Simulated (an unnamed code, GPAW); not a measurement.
# Optical spectrum of SiO (model structure), level by level

Aim: to see which settings the spectrum of SiO (model structure) depends on. The structure is a model built here, which may or may not match a known phase. It was built so: All S replaced by O and Sn replaced by Si in the Cmcm structure of SnS. The cell is first relaxed with the unnamed code.

Method: DFT, PBE, plane-wave PAW (GPAW data sets), scalar-relativistic, RPA, optical limit, in GPAW 26.7.0.

## 1. The starting structure

Symmetry: Cmcm, No. 63, orthorhombic system. Conventional cell: a = 3.123 Å, b = 8.643 Å, c = 3.145 Å, α = 90.00°, β = 90.00°, γ = 90.00°. Si has 1 O at 1.98 Å nearest. O has 1 Si at 1.98 Å nearest. All S replaced by O and Sn replaced by Si in the Cmcm structure of SnS. Farther neighbours and most contacts between anions are not listed.

## 2. Relaxation

Spectra hang on bond lengths, so the cell is first brought to its minimum.

This step: DFT, PBE, plane-wave PAW, default files, scalar-relativistic, relaxation (unnamed code).

Contents of input.yaml:

```yaml
crystal:
  lattice:
    - [1.56145, -4.32146721, 0.0]
    - [1.56145, 4.32146721, 0.0]
    - [0.0, 0.0, 3.1447332]
  atoms:
    - { symbol: Si, position: [0.12, 0.88, 0.75] }
    - { symbol: Si, position: [0.88, 0.12, 0.25] }
    - { symbol: O, position: [0.349, 0.651, 0.75] }
    - { symbol: O, position: [0.651, 0.349, 0.25] }
kpoints:
  mp_grid: { grid: [8, 8, 7] }
scf:
  occupations: { method: fermi_dirac, width: 0.05 }
hamiltonian:
  xc: pbe
output:
  forces: true
  stress: true
  write_density: true
  write_potential: true
  elf: true
  volumetric_format: npy
relax:
  f_tol: 0.02
  max_steps: 50
  cell: {}
```

The run is started by

```console
$ dft run input.yaml --threads 1 --pin off --max-ram 4096MiB --backend cpu --events-out ev --progress --plain --runs-dir out
```

Numbers of over 12 decimals in the logs are rounded to 6 here.

Log:

```text
Engine: dft, x86_64-unknown-linux-gnu
Pseudopotentials: kind: paw
Pseudopotential: Si, paw, valence charge 4, recommended cutoff 420 eV (normal), Si.paw
Pseudopotential: O, paw, valence charge 6, recommended cutoff 420 eV (normal), O.paw
Functional definition: PBE
  parameter kappa = 0.804
  parameter beta = 0.066725
  exchange = pbe_x(kappa = kappa, mu = beta*pi^2/3)
[...]
cell:  # Å, volume = 61.5310 Å³
    - [1.583578, -6.094183, -2.4190728543803092e-18]
    - [1.583578, 6.094183, -2.4190728543802414e-18]
    - [-4.871970744108632e-18, 0, 3.187933]
  atoms:
    - { symbol: Si, position: [0.158088, 0.841912, 0.750000] }
    - { symbol: Si, position: [0.841912, 0.158088, 0.250000] }
    - { symbol: O, position: [0.301991, 0.698009, 0.750000] }
    - { symbol: O, position: [0.698009, 0.301991, 0.250000] }
[key lines of the parts left out:]
SCF converged after 6 iterations
Free energy (F): -2405.053988 eV
Fermi energy:    5.836607 eV
P = ⅓ Tr σ = 0.0125 GPa (0.125 kbar)
```

Wall time 96 s (1 thread of Intel Xeon Platinum 8488C (Sapphire Rapids), shared host); peak memory 0.48 GiB.

The steps of the relaxation (22 of 41):

| step | energy less that of the first step (eV) | largest force component (eV/Å) | pressure (GPa) | volume (Å³) |
| --- | --- | --- | --- | --- |
| 1 | 0.0000 | 2.3291 | 4.62 | 42.44 |
| 3 | -0.5993 | 1.0011 | -1.43 | 44.74 |
| 5 | -0.7257 | 0.5104 | -1.98 | 46.65 |
| 7 | -0.7445 | 0.0215 | -0.09 | 46.54 |
| 9 | -0.7444 | 0.0018 | 0.00 | 46.61 |
| 11 | -0.7900 | 0.0621 | 0.39 | 47.36 |
| 12 | -0.7909 | 0.0339 | 0.19 | 48.74 |
| 14 | -0.7630 | 0.2528 | -0.11 | 54.24 |
| 16 | -0.7774 | 0.0328 | -0.23 | 53.28 |
| 18 | -0.7822 | 0.0059 | -0.04 | 52.75 |
| 20* | -0.8312 | 0.0160 | 0.62 | 52.73 |
| 22 | -0.8399 | 0.0230 | 0.30 | 55.93 |
| 24 | -0.8385 | 0.0120 | 0.02 | 56.32 |
| 26* | -0.8601 | 0.0131 | 0.24 | 56.51 |
| 28 | -0.8599 | 0.0067 | -0.01 | 58.65 |
| 30* | -0.8689 | 0.0068 | 0.10 | 58.86 |
| 31 | -0.8677 | 0.0168 | 0.04 | 59.87 |
| 33 | -0.8667 | 0.0009 | 0.00 | 60.26 |
| 35 | -0.8708 | 0.0020 | 0.03 | 60.63 |
| 37 | -0.8697 | 0.0004 | 0.00 | 61.07 |
| 39 | -0.8715 | 0.0017 | 0.01 | 61.33 |
| 41* | -0.8722 | 0.0010 | 0.01 | 61.53 |

Relaxation steps marked * repeat the geometry before them on a plane-wave basis chosen anew for their cell, so energy and pressure can jump there. Other such steps can lie between the rows shown. Relaxation steps 14, 23 were tried and not accepted.

The run keeps the 8 symmetry operations that it works with, so distortions that break them were not tested.

```
     cell as run  before   after   change
           a (Å)   4.595   6.297  +37.0 %
           b (Å)   4.595   6.297  +37.0 %
           c (Å)   3.145   3.188   +1.4 %
           γ (°)  140.27  150.87   +7.6 %
volume (Å³/atom)   10.61   15.38  +45.0 %
```

The atoms that moved most (Å, as changes of fractional coordinates times the final cell):

| atom | dx | dy | dz | length |
| --- | --- | --- | --- | --- |
| O3 | 0.000 | 0.573 | 0.000 | 0.573 |
| O4 | 0.000 | -0.573 | 0.000 | 0.573 |
| Si1 | 0.000 | -0.464 | 0.000 | 0.464 |
| Si2 | 0.000 | 0.464 | 0.000 | 0.464 |

Final coordinates:

```
Si O
1.0
     1.58358   -6.09418    0.00000
     1.58358    6.09418    0.00000
     0.00000    0.00000    3.18793
Si O
2 2
Direct
  0.15809 0.84191 0.75000
  0.84191 0.15809 0.25000
  0.30199 0.69801 0.75000
  0.69801 0.30199 0.25000
```

The relaxation ends with a largest force component of 0.0010 eV/Å and a pressure of 0.01 GPa.

## 3. Ground state

First the ground state: is it a metal or has it a gap?

This step: DFT, PBE, plane-wave PAW (GPAW data sets), scalar-relativistic, ground state (GPAW 26.7.0).

Contents of gs.py:

```python
from ase import Atoms
from ase.dft.bandgap import bandgap
from gpaw import GPAW, PW, FermiDirac

atoms = Atoms(['Si', 'Si', 'O', 'O'],
              cell=[[1.583578270700, -6.094183099900, 0.000000000000],
                    [1.583578270700, 6.094183099900, 0.000000000000],
                    [0.000000000000, 0.000000000000, 3.187932869500]],
              scaled_positions=[[0.158087786300, 0.841912213700, 0.750000000000],
                                [0.841912213700, 0.158087786300, 0.250000000000],
                                [0.301990761800, 0.698009238200, 0.750000000000],
                                [0.698009238200, 0.301990761800, 0.250000000000]],
              pbc=[True, True, True])
atoms.calc = GPAW(mode=PW(500), xc='PBE', kpts={'size': (7, 7, 7), 'gamma': True},
                  occupations=FermiDirac(0.05), maxiter=150, txt='gs.txt')
print('energy (eV)', atoms.get_potential_energy())
print('Fermi level (eV)', atoms.calc.get_fermi_level())
print('valence electrons', atoms.calc.get_number_of_electrons())
print('gap (eV)', bandgap(atoms.calc, output=None)[0])
print('direct gap (eV)', bandgap(atoms.calc, direct=True, output=None)[0])
atoms.calc.write('gs.gpw')
```

The run is started by

```console
$ OMP_NUM_THREADS=1 python gs.py
```

Log:

```text
__  _  _
 | _ |_)|_||  |
 |__||  | ||/\| - 26.7.0

Versions:
  Python: 3.12.14
  ASE:    3.29.0
  Numpy:  2.5.5
  Scipy:  1.18.1
  Libxc:  7.0.0

Input parameters:
  mode=PW(ecut=500.0),
  kpts=MonkhorstPack(size=(7, 7, 7), gamma=True),
  maxiter=150,
  occupations=Occupations(name='fermi-dirac', width=0.05, fixmagmom=False),
  xc=XC(name='PBE')

Diagonalizing LCAO Hamiltonian
Converting LCAO to pw mode

[...]
|         14 |        11.876 |     0.000 |
|         15 |        12.309 |     0.000 |

Gap: 1.795 eV
Transition (v -> c):
  (s=0, k=20, n=9, [0.14, 0.14, 0.29]) -> (s=0, k=46, n=10, [0.29, 0.14, 0.00])
Direct/indirect transitions are different
Direct gap: 2.153 eV
Transition at: (s=0, k=78, n=9, [0.43, 0.00, 0.00])

--- standard output ---
energy (eV) -23.807867
Fermi level (eV) 4.805526
valence electrons 20.0
gap (eV) 1.794646
direct gap (eV) 2.152580
[key lines of the parts left out:]
Converged in 9 steps
Free energy:     -23.807867
dipole moment: (-0.000004, 0.000000, -0.000004)  # |e|*Ang
```

This step gave:

- energy: -23.81 eV
- Fermi energy: 4.806 eV
- gap on the k-mesh: 1.795 eV
- direct gap on the mesh: 2.153 eV
- electrons: 20

There is a gap, 1.79 eV on this mesh (points off the mesh can give less), so no carriers' term is needed.

## 4. Bands for the response

The response needs many more empty bands than the density does.

This step: DFT, PBE, plane-wave PAW (GPAW data sets), scalar-relativistic, bands at fixed density (GPAW 26.7.0).

Contents of nscf.py:

```python
from ase.dft.bandgap import bandgap
from gpaw import GPAW, FermiDirac

calc = GPAW('gs.gpw').fixed_density(kpts={'size': (8, 8, 8), 'gamma': True}, nbands=47, convergence={'bands': 41},
                                    occupations=FermiDirac(0.001), txt='nscf.txt')
print('gap (eV)', bandgap(calc, output=None)[0])
print('direct gap (eV)', bandgap(calc, direct=True, output=None)[0])
print('top band over the Fermi level (eV)', min(calc.get_eigenvalues(kpt=k)[40] for k in range(len(calc.get_ibz_k_points()))) - calc.get_fermi_level())
calc.write('full.gpw', mode='all')
```

The run is started by

```console
$ OMP_NUM_THREADS=1 python nscf.py
```

Log:

```text
Diagonalizing LCAO Hamiltonian
Converting LCAO to pw mode
convergence criteria:
- Maximum integral of absolute [eigenst]ate change: 4e-08 eV^2 / valence electron
maximum number of iterations: 150

SCF iterations
|iter     |      energy | eigst |  dens |
|iter:   1||             | +3.58 |       |
|iter:   2||             | +2.27 |       |
|iter:   3||             | +1.29 |       |
[...]
|iter:  12||             | -6.45 |       |
|iter:  13||             | -7.01 |       |
|iter:  14||             | -7.58c|       |
SCF steps: 14
  __  _  _
 | _ |_)|_||  |
 |__||  | ||/\| - 26.7.0

Versions:
  Python: 3.12.14
  ASE:    3.29.0
  Numpy:  2.5.5
  Scipy:  1.18.1
  Libxc:  7.0.0

Input parameters:
  mode=PW(ecut=500.0),
  convergence={'bands': 41},
  gpts=array([35, 35, 18]),
  kpts=MonkhorstPack(size=(8, 8, 8), gamma=True),
  maxiter=150,
  nbands=47,
  occupations=Occupations(name='fermi-dirac', width=0.001, fixmagmom=False),
  parallel={},
  xc=XC(name='PBE')

--- standard output ---
gap (eV) 1.839586
direct gap (eV) 2.246566
top band over the Fermi level (eV) 28.751153
```

This step gave:

| Quantity | Value |
| --- | --- |
| gap on the k-mesh | 1.840 eV |
| direct gap on the mesh | 2.247 eV |

## 5. Dielectric function, RPA

Local fields let the induced charge screen the field inside the cell, which as a rule lowers ε, most along directions where the density is uneven.

This step: DFT, PBE, plane-wave PAW (GPAW data sets), scalar-relativistic, RPA, optical limit (GPAW 26.7.0).

Contents of df.py:

```python
from gpaw.response.df import DielectricFunction

df = DielectricFunction('full.gpw', frequencies={'type': 'nonlinear', 'domega0': 0.03, 'omega2': 8},
                        ecut=80,
                        eta=0.1,
                        nbands=41,
                        txt='df.txt')
for direction in ['x', 'y', 'z']:
    df.get_dielectric_function(xc='RPA', direction=direction, filename=f'df_{direction}.csv')
```

The run is started by

```console
$ OMP_NUM_THREADS=1 python df.py
```

Log:

```text
Using integrator: PointIntegrator
NonLinearFrequencyDescriptor(from 0.000 to 54.791 eV, 477 points)
Nonperiodic BCs:  [False False False]
Using integrator: PointIntegrator
NonLinearFrequencyDescriptor(from 0.000 to 54.791 eV, 477 points)
Nonperiodic BCs:  [False False False]

Calculating chi0 body with:
    Ground state adapter containing:
    Number of spins: 1
    Number of kpoints: 512
    Number of irreducible kpoints: 150
    Number of completely occupied states: 10
    Number of partially occupied states: 10

    Linear response parametrization:
    q_c: [0.0, 0.0, 0.0]
[...]
Calculating chi0 optical extensions with:
    Ground state adapter containing:
    Number of spins: 1
    Number of kpoints: 512
    Number of irreducible kpoints: 150
    Number of completely occupied states: 10
    Number of partially occupied states: 10

    Linear response parametrization:
    Number of frequency points: 477
    Planewave cutoff: 80.0
    Number of bands: 41
    Number of planewaves: 115
    Broadening (eta): 0.1
Integrating chi0 head and wings.

Symmetries of q_c:
    Direct symmetries (Uq -> q): 4
    Indirect symmetries (TUq -> q): 0
In total 4 allowed symmetries.

150 groups of equivalent kpoints. 70.703125% reduction.

Integral kind: spectral function wings
```

This step gave:

| Quantity | Value |
| --- | --- |
| electronic dielectric constant ε∞, mean over x, y and z (by symmetry where fewer were run) | 6.122 |
| centre of weight of the strongest loss peak in the window | 19.31 eV |

The Im ε has structure finer than the step of the table below, so its rows give means over 1 eV, whole bins alone (the curve runs from 0 to 25.0 eV). Peaks (eV: height): E ∥ x 3.1: 13.8, 6.1: 13.3, 10.9: 3.87; E ∥ y 3.1: 2.7, 4.2: 3.32, 5.7: 8.10, 6.7: 4.25, 10.0: 2.61; E ∥ z 3.2: 15.6, 5.9: 12.7.

Sum at mesh points, not converged in k; values under the direct gap are tails of Lorentzian lines. Im ε against photon energy; means over each step:

```csv
photon energy (eV),E ∥ x,E ∥ y,E ∥ z
1,0.103,0.0232,0.108
2,1.28,0.121,1.53
3,8.73,1.40,8.82
4,5.15,2.33,5.06
5,3.26,2.44,3.59
6,10.4,4.71,10.8
7,6.01,2.79,5.72
8,1.86,1.90,1.95
9,2.38,1.90,2.30
10,2.55,2.11,2.57
11,2.77,1.45,2.56
12,1.32,1.55,1.44
13,0.959,1.66,0.939
14,1.15,1.44,1.06
15,0.787,0.866,0.713
16,0.728,0.963,0.802
17,0.709,1.08,0.713
18,0.600,1.04,0.567
19,0.497,0.757,0.481
20,0.322,0.544,0.320
21,0.254,0.485,0.283
22,0.259,0.466,0.262
23,0.259,0.541,0.263
24,0.223,0.483,0.216
```

## 6. Long-range kernel, α = 0.5 with scissors of 1 eV

The long-range kernel −α/q² adds an attraction of electron and hole with one typed parameter; it suits continuum excitons, not bound series.

This step: DFT, PBE, plane-wave PAW (GPAW data sets), scalar-relativistic, linear-response TDDFT with the long-range kernel, α = 0.5, optical limit (GPAW 26.7.0).

Contents of df.py:

```python
from gpaw.response.df import DielectricFunction

df = DielectricFunction('full.gpw', frequencies={'type': 'nonlinear', 'domega0': 0.03, 'omega2': 8},
                        ecut=80,
                        eta=0.1,
                        nbands=41,
                        eshift=1,
                        txt='df.txt')
for direction in ['x']:
    df.get_dielectric_function(xc='LR0.5', direction=direction, filename=f'df_{direction}.csv')
```

The run is started by

```console
$ OMP_NUM_THREADS=1 python df.py
```

Log:

```text
Using integrator: PointIntegrator
NonLinearFrequencyDescriptor(from 0.000 to 54.791 eV, 477 points)
Nonperiodic BCs:  [False False False]
Using integrator: PointIntegrator
NonLinearFrequencyDescriptor(from 0.000 to 54.791 eV, 477 points)
Nonperiodic BCs:  [False False False]

Calculating chi0 body with:
    Ground state adapter containing:
    Number of spins: 1
    Number of kpoints: 512
    Number of irreducible kpoints: 150
    Number of completely occupied states: 10
    Number of partially occupied states: 10

    Linear response parametrization:
    q_c: [0.0, 0.0, 0.0]
[...]
Calculating chi0 optical extensions with:
    Ground state adapter containing:
    Number of spins: 1
    Number of kpoints: 512
    Number of irreducible kpoints: 150
    Number of completely occupied states: 10
    Number of partially occupied states: 10

    Linear response parametrization:
    Number of frequency points: 477
    Planewave cutoff: 80.0
    Number of bands: 41
    Number of planewaves: 115
    Broadening (eta): 0.1
Integrating chi0 head and wings.

Symmetries of q_c:
    Direct symmetries (Uq -> q): 4
    Indirect symmetries (TUq -> q): 0
In total 4 allowed symmetries.

150 groups of equivalent kpoints. 70.703125% reduction.

Integral kind: spectral function wings
```

Numbers from this step:

```
electronic dielectric constant ε∞ along x                 : 7.457
centre of weight of the strongest loss peak in the window : 20.35 eV
```

The Im ε has structure finer than the step of the table below, so its rows give means over 1 eV, whole bins alone (the curve runs from 0 to 25.0 eV). Peaks (eV: height): base run 3.1: 13.8, 6.1: 13.3, 10.9: 3.87; long-range kernel, α = 0.5 with scissors of 1 eV 3.3: 8.32, 4.0: 24.6, 6.8: 16.5.

The runs together. Im ε against photon energy; means over each step:

```
photon energy (eV)  base run  long-range kernel, α = 0.5 with scissors of 1 eV
                 1     0.103                                            0.0671
                 2      1.28                                             0.224
                 3      8.73                                              3.09
                 4      5.15                                              15.0
                 5      3.26                                              4.71
                 6      10.4                                              4.65
                 7      6.01                                              11.5
                 8      1.86                                              4.01
                 9      2.38                                              1.62
                10      2.55                                              2.14
                11      2.77                                              2.39
                12      1.32                                              2.42
                13     0.959                                              1.14
                14      1.15                                             0.876
                15     0.787                                              1.05
                16     0.728                                             0.727
                17     0.709                                             0.679
                18     0.600                                             0.661
                19     0.497                                             0.561
                20     0.322                                             0.464
                21     0.254                                             0.302
                22     0.259                                             0.241
                23     0.259                                             0.249
                24     0.223                                             0.249
```

ε∞ along x goes from 7.19 to 7.46 and the centre of weight of the strongest loss peak goes from 19.3 to 20.4 eV. Kernel and scissors change together here, so their effects are mixed.

[end of part 1 of 2]

[Machine, clock and banner lines and Python warnings are left out of the logs.]

[Logs are printed without paths, hosts, clocks, repeated set-up lines and the standing remarks that a program may print on its own settings, such as how far it seeks lower states.]

[Hosts, paths, dates, database ids (printed as entryN), source tags and the programs' standing remarks are cut or masked in the printed files.]
